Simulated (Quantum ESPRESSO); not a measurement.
Records of electronic-structure calculations. Some values are withheld and marked by numbers in brackets.

## Angle-resolved view of monolayer T-CdBr2, strain -3 %

The cell holds 3 atoms: 2 Br and 1 Cd. Cell: a = 3.832 Å, b = 3.831 Å, c = 18.112 Å, α = 90.0°, β = 90.0°, γ = 120.0°. It derives from CdBr2. How the cell was made: sheets cut from a layered crystal; 1 sheet; biaxial strain (%): -3.; then relaxed. Regions: L1, 1 atom (1 Br); L2, 1 atom (1 Cd); L3, 1 atom (1 Br). Vacuum lies along c.

```xyz
3
Lattice="3.8315 0.0000 0.0000 -1.9158 3.3182 0.0000 0.0000 0.0000 18.1117" Properties=species:S:1:pos:R:3
Br    0.0000    2.2121   10.6792
Cd    1.9158    1.1061    9.0558
Br    0.0000    0.0000    7.4324
```

| Property | Result |
| --- | --- |
| method | DFT, PBEsol, plane waves, ultrasoft GBRV pseudopotentials, scalar-relativistic |
| program | Quantum ESPRESSO 7.5 |
| settings of one run | cutoff 544.2 eV, 12×12×1 k-mesh, fd occupations, smearing width 0.02 eV, gbrv-pbesol-1.5, 21 bands, spectral half width 0.08 eV, supercell matrix ([1, 0, 0], [0, 1, 0], [0, 0, 1]), primitive lattice ([3.8315, 0.0, 0.0], [-1.91575, 3.318175, 0.0], [0.0, 0.0, 18.111666]) Å, weights of the smooth orbitals' plane-wave coefficients, renormalised |
| notes | Spin–orbit coupling is left out, which matters for the heavy atoms here. The affinity uses the Kohn–Sham gap, which is too small, so the true affinity is lower and the true ionisation potential usually higher. |
| ionisation potential | [1] |
| electron affinity (Kohn–Sham) | [2] |

Q: Give the missing entries.

[1] ionisation potential (CdBr2): 6.93 eV. The valence top of monolayer T-CdBr2, strain -3 % lies 6.93 eV below the vacuum and the lowest empty level 3.63 eV.
[2] electron affinity (Kohn–Sham) (CdBr2): 3.63 eV. The valence top of monolayer T-CdBr2, strain -3 % lies 6.93 eV below the vacuum and the lowest empty level 3.63 eV.

Wall times in the study that this comes from, which may hold more runs than are used here (CdBr2, 3 atoms, cutoff 544.2 eV), on shared hosts:

| program | run | level | k-mesh | hardware | wall time |
| --- | --- | --- | --- | --- | --- |
| Quantum ESPRESSO's pw.x | relaxation of atoms | PBEsol+D3(BJ) | 6×6×1 | 4 MPI ranks of Intel Xeon at 2.70GHz | 1.7 min |
| Quantum ESPRESSO's pw.x | SCF | PBEsol | 12×12×1 | 4 MPI ranks of Intel Xeon at 2.70GHz | 48 s |
| Quantum ESPRESSO's pp.x and average.x | post-processing | PBEsol | 12×12×1 | 1 thread of Intel Xeon at 2.70GHz | 5.8 s |
| Quantum ESPRESSO's pw.x | bands at fixed density | PBEsol | – | 4 MPI ranks of Intel Xeon at 2.70GHz | 73 s |

Each time is that of one step. Some steps read the files of earlier runs, which need not all be listed here.

[Logs are printed without paths, hosts, clocks, repeated set-up lines and the standing remarks that a program may print on its own settings, such as how far it seeks lower states.]

[Hosts, paths, dates, database ids (printed as entryN), source tags and the programs' standing remarks are cut or masked in the printed files.]

[Maps of the electrostatic potential energy from the unnamed code leave out the sawtooth potential of an applied field or a dipole correction, so their vacuum need not be flat; work functions include it.]
